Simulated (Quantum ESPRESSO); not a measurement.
# CrTe4Au: which magnetic order is lowest

Wanted: the moments of CrTe4Au and the energy of each order that was tried.

Calculated with Quantum ESPRESSO 7.5; PBE with U = 3.5 eV on Cr d (ortho-atomic projectors); plane waves with GBRV 1.5 PBE potentials, no spin-orbit coupling.

**1. Starting point**

Symmetry: P2/m, No. 10, monoclinic system. Conventional cell: a = 5.608 Å, b = 4.042 Å, c = 7.573 Å, α = 90.00°, β = 91.10°, γ = 90.00°. Cr has 6 Te at 2.75 to 2.77 Å nearest. Nearest to Te lie 2 Au at 2.69 Å and 1 Cr at 2.75 Å. Nearest to Te lie 2 Cr at 2.77 Å and 1 Te at 2.85 Å and 1 Au at 3.32 Å. Nearest to Au lie 6 Te at 2.69 to 3.32 Å. Farther neighbours and most contacts between anions are not listed.

The cell comes from Materials Project 2023-11-01, a database of computed structures, and need not be the stable phase.

**2. Run 1 (ferro +)**

The signs are those of the starting moments on the seeded atoms, the atoms that are given a moment.

Contents of pw.in:

```
&CONTROL
  calculation = 'scf'
  prefix = 'pwscf'
  outdir = './tmp'
  pseudo_dir = './pseudo'
  disk_io = 'nowf'
/
&SYSTEM
  ibrav = 0
  celldm(1) = 8
  nat = 6
  ntyp = 3
  ecutwfc = 40
  ecutrho = 280
  nbnd = 36
  occupations = 'smearing'
  smearing = 'fd'
  degauss = 0.00367493
  nspin = 2
  starting_magnetization(1) = 0.2143
  starting_magnetization(2) = 0
  starting_magnetization(3) = 0
/
&ELECTRONS
  conv_thr = 1.2d-08
  electron_maxstep = 150
  mixing_beta = 0.3
/
ATOMIC_SPECIES
Cr     51.9961 cr_pbe_v1.5.uspp.F.UPF
Te    127.6000 te_pbe_v1.uspp.F.UPF
Au    196.9666 au_pbe_v1.uspp.F.UPF
CELL_PARAMETERS alat
   1.3246741965302    0.0000000000000    0.0000000000000
   0.0000000000000    0.9546997505579    0.0000000000000
  -0.0342224332688    0.0000000000000    1.7885509807243
ATOMIC_POSITIONS crystal
Cr      0.0000000000    0.5000000000    0.5000000000
Te      0.7851446900    0.5000000000    0.1699953700
Te      0.7026852700    0.0000000000    0.6160597400
Te      0.2148553100    0.5000000000    0.8300046300
Te      0.2973147300    0.0000000000    0.3839402600
Au      0.0000000000    0.0000000000    0.0000000000
K_POINTS automatic
6 6 6 0 0 0
HUBBARD {ortho-atomic}
U Cr-3d 3.5000
```

Launch:

```bash
$ OMP_NUM_THREADS=1 mpirun -n 4 pw.x -nk 4 -in pw.in > pw.out
```

The program printed:

```text
Program PWSCF v.7.5 starts

     Message from routine setup:
     using ibrav=0 with symmetry is DISCOURAGED, use correct ibrav instead

     K-points division:     npool     =       4
     Subspace diagonalization in iterative solution of the eigenvalue problem:

     G-vector sticks info
     --------------------
     sticks:   dense  smooth     PW     G-vecs:    dense   smooth      PW
     Sum        1809    1033    311                91599    39627    6399

     Using Slab Decomposition

     bravais-lattice index     =            0
     lattice parameter (alat)  =       8.0000  a.u.
     unit-cell volume          =    1158.1030 (a.u.)^3
     number of atoms/cell      =            6
     number of atomic types    =            3
     number of electrons       =        49.00
     number of Kohn-Sham states=           36
     kinetic-energy cutoff     =      40.0000  Ry
     charge density cutoff     =     280.0000  Ry
     scf convergence threshold =      1.2E-08
     mixing beta               =       0.3000
     number of iterations used =            8  plain     mixing
     Exchange-correlation= SLA  PW   PBE  PBE
                           (   1   4   3   4   0   0   0)
     Hubbard projectors: ortho-atomic
     Hubbard parameters of DFT+U (Dudarev formulation) in eV:
     U(Cr-3d) =  3.5000

     Internal variables: lda_plus_u =T, lda_plus_u_kind = 0

     Internal variables: orbital_resolved =F, hub_pot_fix =F, apply_U = F

     celldm(1)=   8.000000  celldm(2)=   0.000000  celldm(3)=   0.000000
     celldm(4)=   0.000000  celldm(5)=   0.000000  celldm(6)=   0.000000

     crystal axes: (cart. coord. in units of alat)
               a(1) = (   1.324674   0.000000   0.000000 )
               a(2) = (   0.000000   0.954700   0.000000 )
               a(3) = (  -0.034222   0.000000   1.788551 )

     reciprocal axes: (cart. coord. in units 2 pi/alat)
               b(1) = (  0.754903 -0.000000  0.014444 )
               b(2) = (  0.000000  1.047450 -0.000000 )
               b(3) = (  0.000000  0.000000  0.559112 )

     PseudoPot. # 1 for Cr read from file:
     cr_pbe_v1.5.uspp.F.UPF
     Pseudo is Ultrasoft + core correction, Zval = 14.0
     Generated by new atomic code, or converted to UPF format
     Using radial grid of  857 points,  6 beta functions with:
                l(1) =   0
                l(2) =   0
                l(3) =   1
                l(4) =   1
                l(5) =   2
                l(6) =   2
     Q(r) pseudized with  8 coefficients,  rinner =    0.950   0.950   0.950
                                                       0.950   0.950

     PseudoPot. # 2 for Te read from file:
     te_pbe_v1.uspp.F.UPF
     Pseudo is Ultrasoft + core correction, Zval =  6.0
     Generated by new atomic code, or converted to UPF format
     Using radial grid of  891 points,  5 beta functions with:
                l(1) =   0
                l(2) =   0
                l(3) =   1
                l(4) =   1
                l(5) =   2
     Q(r) pseudized with  6 coefficients,  rinner =    1.800   1.800   1.800
                                                       1.800   1.800

     PseudoPot. # 3 for Au read from file:
     au_pbe_v1.uspp.F.UPF
     Pseudo is Ultrasoft + core correction, Zval = 11.0
     Generated by new atomic code, or converted to UPF format
     Using radial grid of  985 points,  7 beta functions with:
                l(1) =   0
                l(2) =   0
                l(3) =   1
                l(4) =   1
                l(5) =   2
                l(6) =   2
                l(7) =   3
     Q(r) pseudized with  6 coefficients,  rinner =    1.900   1.900   1.900
                                                       1.900   1.900   1.900
                                                       1.900

     atomic species   valence    mass     pseudopotential
     Cr               14.00    51.99610     Cr( 1.00)
     Te                6.00   127.60000     Te( 1.00)
     Au               11.00   196.96660     Au( 1.00)

     Starting magnetic structure
     atomic species   magnetization
     Cr              0.214
     Te              0.000
     Au              0.000

      4 Sym. Ops., with inversion, found

   Cartesian axes

     site n.     atom                  positions (alat units)
         1        Cr     tau(   1) = (  -0.0171112   0.4773499   0.8942755  )
         2        Te     tau(   2) = (   1.0342433   0.4773499   0.3040454  )
         3        Te     tau(   3) = (   0.9097460   0.0000000   1.1018543  )
         4        Te     tau(   4) = (   0.2562085   0.4773499   1.4845056  )
         5        Te     tau(   5) = (   0.3807058   0.0000000   0.6866967  )
         6        Au     tau(   6) = (   0.0000000   0.0000000   0.0000000  )

     number of k points=    80  Fermi-Dirac smearing, width (Ry)=  0.0037
                       cart. coord. in units 2pi/alat
        k(    1) = (   0.0000000   0.0000000   0.0000000), wk =   0.0046296
        k(    2) = (   0.0000000   0.0000000   0.0931853), wk =   0.0092593
        k(    3) = (   0.0000000   0.0000000   0.1863706), wk =   0.0092593
        k(    4) = (   0.0000000   0.0000000  -0.2795559), wk =   0.0046296
        k(    5) = (   0.0000000   0.1745750   0.0000000), wk =   0.0092593
        [... 75 further k-points ...]

     Dense  grid:    91599 G-vectors     FFT dimensions: (  60,  45,  80)

     Smooth grid:    39627 G-vectors     FFT dimensions: (  45,  32,  60)

     Generating pointlists ...
     new r_m :   0.2683 (alat units)  2.1465 (a.u.) for type    1
     new r_m :   0.2624 (alat units)  2.0992 (a.u.) for type    2
     new r_m :   0.2624 (alat units)  2.0992 (a.u.) for type    3

     Initial potential from superposition of free atoms

     starting charge      47.9990, renormalised to      49.0000

     negative rho (up, down):  9.983E-04 6.415E-04

     STARTING HUBBARD OCCUPATIONS:

     =================== HUBBARD OCCUPATIONS ===================
     ------------------------ ATOM    1 ------------------------
     Tr[ns(  1)] (up, down, total) =   3.40000  0.00000  3.40000
     Atomic magnetic moment for atom   1 =   3.40000
     [... lines left out ...]
     Number of occupied Hubbard levels =    3.4000

     Atomic wfc used for Hubbard projectors are orthogonalized

     Starting wfcs are   35 randomized atomic wfcs +    1 random wfcs

     Self-consistent Calculation

     iteration #  1     ecut=    40.00 Ry     beta= 0.30
     Davidson diagonalization with overlap
     ethr =  1.00E-02,  avg # of iterations =  5.2

     =================== HUBBARD OCCUPATIONS ===================
     ------------------------ ATOM    1 ------------------------
     Tr[ns(  1)] (up, down, total) =   4.89291  3.26023  8.15314
     Atomic magnetic moment for atom   1 =   1.63267
     [... lines left out ...]
     Number of occupied Hubbard levels =    8.1531

     negative rho (up, down):  0.000E+00 2.868E-04

     total energy              =    -385.64519482 Ry
     estimated scf accuracy    <      24.48467145 Ry

     total magnetization       =     1.76 Bohr mag/cell
     absolute magnetization    =     2.32 Bohr mag/cell

     iteration #  2     ecut=    40.00 Ry     beta= 0.30
     Davidson diagonalization with overlap
     ethr =  1.00E-02,  avg # of iterations =  3.1

     negative rho (up, down):  0.000E+00 6.761E-04

     total energy              =    -394.81748351 Ry
     estimated scf accuracy    <      45.72315859 Ry

     total magnetization       =     0.09 Bohr mag/cell
     absolute magnetization    =     0.16 Bohr mag/cell

     iteration #  3     ecut=    40.00 Ry     beta= 0.30
     Davidson diagonalization with overlap
     ethr =  1.00E-02,  avg # of iterations =  3.0

     negative rho (up, down):  1.478E-04 8.256E-04

     total energy              =    -396.23998963 Ry
     estimated scf accuracy    <      12.07081885 Ry

     total magnetization       =     0.25 Bohr mag/cell
     absolute magnetization    =     0.64 Bohr mag/cell

     [... further iterations left out ...]

     iteration # 16     ecut=    40.00 Ry     beta= 0.30
     Davidson diagonalization with overlap
     ethr =  6.53E-09,  avg # of iterations =  3.7

     negative rho (up, down):  0.000E+00 3.860E-03

     total energy              =    -396.40175280 Ry
     estimated scf accuracy    <       0.00000046 Ry

     total magnetization       =     3.08 Bohr mag/cell
     absolute magnetization    =     4.65 Bohr mag/cell

     iteration # 17     ecut=    40.00 Ry     beta= 0.30
     Davidson diagonalization with overlap
     ethr =  9.35E-10,  avg # of iterations =  3.4

     negative rho (up, down):  0.000E+00 3.862E-03

     total energy              =    -396.40175295 Ry
     estimated scf accuracy    <       0.00000004 Ry

     total magnetization       =     3.08 Bohr mag/cell
     absolute magnetization    =     4.65 Bohr mag/cell

     iteration # 18     ecut=    40.00 Ry     beta= 0.30
     Davidson diagonalization with overlap
     ethr =  8.74E-11,  avg # of iterations =  3.2

     negative rho (up, down):  0.000E+00 3.863E-03

     total energy              =    -396.40175298 Ry
     estimated scf accuracy    <       0.00000003 Ry

     total magnetization       =     3.08 Bohr mag/cell
     absolute magnetization    =     4.65 Bohr mag/cell

     iteration # 19     ecut=    40.00 Ry     beta= 0.30
     Davidson diagonalization with overlap
     ethr =  5.40E-11,  avg # of iterations =  1.3

     negative rho (up, down):  0.000E+00 3.863E-03

     Magnetic moment per site  (integrated on atomic sphere of radius R)
     atom   1 (R=0.268)  charge= 12.5192  magn=  3.5067
     atom   2 (R=0.262)  charge=  3.0929  magn= -0.0718
     atom   3 (R=0.262)  charge=  3.0969  magn= -0.1420
     atom   4 (R=0.262)  charge=  3.0929  magn= -0.0718
     atom   5 (R=0.262)  charge=  3.0969  magn= -0.1420
     atom   6 (R=0.262)  charge=  8.8617  magn=  0.0025

     End of self-consistent calculation

     =================== HUBBARD OCCUPATIONS ===================
     ------------------------ ATOM    1 ------------------------
     Tr[ns(  1)] (up, down, total) =   4.16323  0.36262  4.52586
     Atomic magnetic moment for atom   1 =   3.80061
     [... lines left out ...]
     Number of occupied Hubbard levels =    4.5259

     Number of k-points >= 100: set verbosity='high' to print the bands.

     the Fermi energy is     7.3897 ev

!    total energy              =    -396.40175299 Ry
     estimated scf accuracy    <          3.2E-09 Ry
     smearing contrib. (-TS)   =      -0.00061737 Ry
     internal energy E=F+TS    =    -396.40113561 Ry

     The total energy is F=E-TS. E is the sum of the following terms:
     one-electron contribution =    -164.78743601 Ry
     hartree contribution      =     107.22716967 Ry
     xc contribution           =    -142.59598614 Ry
     ewald contribution        =    -196.35841819 Ry
     Hubbard energy            =       0.11353505 Ry

     total magnetization       =     3.08 Bohr mag/cell
     absolute magnetization    =     4.65 Bohr mag/cell

     convergence has been achieved in  19 iterations

=------------------------------------------------------------------------------=
   JOB DONE.
=------------------------------------------------------------------------------=
```

The job ended after 2.8 min (4 MPI ranks of Intel Xeon 6975P-C (Granite Rapids), shared host; peak memory 1.6 GiB).

Spin moment in the atom's sphere by atom:

| atom | spin moment in the atom's sphere (μB) |
| --- | --- |
| Cr1 | 3.51 |
| Te2 | -0.07 |
| Te3 | -0.14 |
| Te4 | -0.07 |
| Te5 | -0.14 |
| Au6 | 0.00 |

Read from the output:

- smearing term TS: 0.008400 eV
- magnetization: 3.076 μB
- absolute magnetization: 4.648 μB
- final state: ferromagnetic

Spin density in the ac plane at fractional y = 0.000, with atoms of Te and Au within 0.2 Å of it.

Values in units of 1e-2 e/Å³, 21 rows by 16 columns, each cell a mean:
```
-0.3 -0.2 -0.2 -0.1 -0.1 -0.1  0.0  0.0  0.0  0.0 -0.1 -0.1 -0.1 -0.2 -0.2 -0.4
-0.6  0.0  0.1  0.0  0.0  0.0  0.0  0.0 -0.1 -0.1 -0.1 -0.1  0.0  0.0  0.0 -0.3
-0.1  0.1  0.1  0.1  0.0  0.0  0.0 -0.1 -0.1 -0.2 -0.1 -0.1  0.0  0.1  0.1  0.0
 0.0  0.0  0.1  0.1  0.1  0.0  0.0 -0.2 -0.3 -0.4 -0.4 -0.2  0.1  0.1  0.1  0.0
-0.1 -0.1  0.0  0.0  0.0  0.0 -0.1 -0.3 -0.7 -1.1 -1.0 -0.3  0.2  0.3  0.1  0.0
-0.1 -0.1  0.0  0.0  0.0 -0.1 -0.2 -0.6 -1.3 -1.9 -1.4 -0.3  0.4  0.4  0.0 -0.2
-0.1  0.0  0.0 -0.1 -0.1 -0.1 -0.3 -0.7 -1.6 -1.8 -0.9 -0.9 -0.3 -0.2 -0.6 -0.4
-0.1  0.0 -0.1 -0.3 -0.3 -0.3 -0.3 -0.6 -1.0 -0.8 -1.4 -2.7 -1.4 -1.4 -1.8 -0.8
-0.2 -0.1 -0.5 -0.9 -1.0 -0.7 -0.3 -0.1 -0.1  0.0 -1.2 -1.8 -1.2 -3.0 -2.9 -1.1
-0.2 -0.6 -1.6 -2.6 -2.5 -1.5 -0.3  0.3  0.5  0.4 -0.4 -1.5 -3.2 -4.5 -2.9 -0.9
-0.4 -1.4 -3.3 -4.4 -3.3 -1.5 -0.1  0.6  0.6  0.2 -0.9 -2.5 -3.7 -3.2 -1.7 -0.5
-0.4 -1.9 -3.9 -3.1 -1.2 -1.1 -0.1  0.4  0.2 -0.1 -0.6 -1.4 -1.7 -1.3 -0.6 -0.1
-0.4 -1.6 -2.6 -1.4 -2.0 -2.6 -0.7 -0.5 -0.5 -0.3 -0.3 -0.5 -0.6 -0.4 -0.1  0.0
-0.3 -0.9 -1.0 -0.6 -1.6 -1.5 -0.9 -1.6 -1.1 -0.5 -0.2 -0.2 -0.2 -0.1  0.0  0.0
-0.2 -0.3  0.0  0.4  0.0 -0.7 -1.7 -1.9 -1.1 -0.4 -0.2 -0.1  0.0  0.0 -0.1 -0.1
-0.1  0.0  0.2  0.4  0.1 -0.8 -1.5 -1.3 -0.7 -0.3 -0.1  0.0  0.0  0.0 -0.1 -0.1
 0.0  0.0  0.2  0.2  0.0 -0.4 -0.7 -0.6 -0.4 -0.2  0.0  0.0  0.1  0.0  0.0  0.0
 0.0  0.0  0.1  0.1  0.0 -0.2 -0.3 -0.2 -0.1 -0.1  0.0  0.0  0.1  0.1  0.1  0.0
-0.4  0.0  0.0  0.0  0.0 -0.1 -0.1 -0.1 -0.1  0.0  0.0  0.0  0.0  0.1  0.1 -0.1
-0.7 -0.1 -0.1 -0.1 -0.1 -0.1 -0.1  0.0  0.0  0.0  0.0  0.0  0.0  0.0  0.0 -0.2
-0.2 -0.6 -0.4 -0.1 -0.1 -0.1  0.0  0.0  0.0  0.0 -0.1 -0.1 -0.1 -0.2 -0.6 -0.2
```
Columns run along a (5.6 Å), rows up along c (7.6 Å). Atoms in or near the plane, at fractional coordinates: Te at (0.70, 0.62), Te at (0.30, 0.38), Au at (0.00, 0.00).

Valence density in the ac plane at fractional y = 0.000, with atoms of Te and Au within 0.2 Å of it. It is the smooth field of the valence electrons, not physical close to the nuclei.

Values in e/Å³, 21 rows by 16 columns, each cell a mean:
```
3.8 2.8 1.3 0.4 0.1 0.0 0.0 0.0 0.0 0.0 0.0 0.1 0.2 0.7 2.1 3.4
2.2 1.6 0.7 0.3 0.1 0.1 0.0 0.0 0.0 0.0 0.0 0.1 0.1 0.4 1.1 2.0
0.7 0.5 0.3 0.2 0.1 0.0 0.0 0.0 0.0 0.0 0.0 0.1 0.1 0.2 0.4 0.7
0.2 0.2 0.1 0.1 0.1 0.0 0.0 0.0 0.1 0.1 0.1 0.1 0.1 0.1 0.2 0.2
0.1 0.1 0.1 0.1 0.0 0.0 0.0 0.1 0.1 0.2 0.3 0.3 0.3 0.2 0.1 0.1
0.1 0.0 0.0 0.0 0.0 0.0 0.1 0.1 0.2 0.4 0.5 0.5 0.5 0.4 0.2 0.1
0.1 0.0 0.0 0.0 0.0 0.0 0.1 0.1 0.3 0.5 0.4 0.3 0.3 0.4 0.3 0.1
0.1 0.1 0.0 0.1 0.1 0.1 0.1 0.2 0.4 0.4 0.2 0.2 0.2 0.4 0.4 0.2
0.1 0.1 0.1 0.1 0.1 0.1 0.2 0.3 0.4 0.4 0.2 0.2 0.2 0.4 0.4 0.2
0.1 0.1 0.2 0.3 0.3 0.3 0.3 0.3 0.4 0.5 0.4 0.3 0.4 0.5 0.3 0.2
0.1 0.2 0.3 0.5 0.5 0.4 0.5 0.4 0.4 0.4 0.4 0.4 0.4 0.3 0.2 0.1
0.1 0.3 0.5 0.4 0.2 0.2 0.4 0.5 0.4 0.3 0.2 0.2 0.2 0.2 0.1 0.1
0.1 0.3 0.4 0.3 0.2 0.2 0.3 0.5 0.3 0.2 0.1 0.1 0.1 0.1 0.1 0.1
0.1 0.2 0.4 0.3 0.2 0.2 0.4 0.5 0.3 0.1 0.1 0.0 0.0 0.0 0.0 0.1
0.1 0.2 0.3 0.4 0.4 0.4 0.5 0.4 0.2 0.1 0.0 0.0 0.0 0.0 0.0 0.0
0.1 0.1 0.2 0.3 0.4 0.4 0.4 0.2 0.1 0.1 0.0 0.0 0.0 0.1 0.1 0.1
0.1 0.1 0.2 0.2 0.2 0.2 0.2 0.1 0.1 0.0 0.0 0.0 0.1 0.1 0.1 0.1
0.4 0.3 0.2 0.1 0.1 0.1 0.1 0.0 0.0 0.0 0.0 0.1 0.1 0.2 0.2 0.4
1.4 1.0 0.5 0.2 0.1 0.0 0.0 0.0 0.0 0.0 0.0 0.1 0.1 0.3 0.7 1.2
3.1 2.3 1.1 0.3 0.1 0.0 0.0 0.0 0.0 0.0 0.0 0.1 0.2 0.6 1.6 2.8
4.5 3.2 1.6 0.5 0.1 0.0 0.0 0.0 0.0 0.0 0.0 0.1 0.2 0.8 2.3 3.9
```
Columns run along a (5.6 Å), rows up along c (7.6 Å). Atoms in or near the plane, at fractional coordinates: Te at (0.70, 0.62), Te at (0.30, 0.38), Au at (0.00, 0.00).

(Part 1 of 3 ends here.)

[Logs and program files are shortened in this print: banners, set-up blocks, solver, clock and traceback lines can be left out without a mark of their own.]

[Logs are printed without paths, hosts, clocks, repeated set-up lines and the standing remarks that a program may print on its own settings, such as how far it seeks lower states.]

[Hosts, paths, dates, database ids (printed as entryN), source tags and the programs' standing remarks are cut or masked in the printed files.]

[Where a cell is said to come from a database of computed structures, the database is the Materials Project.]
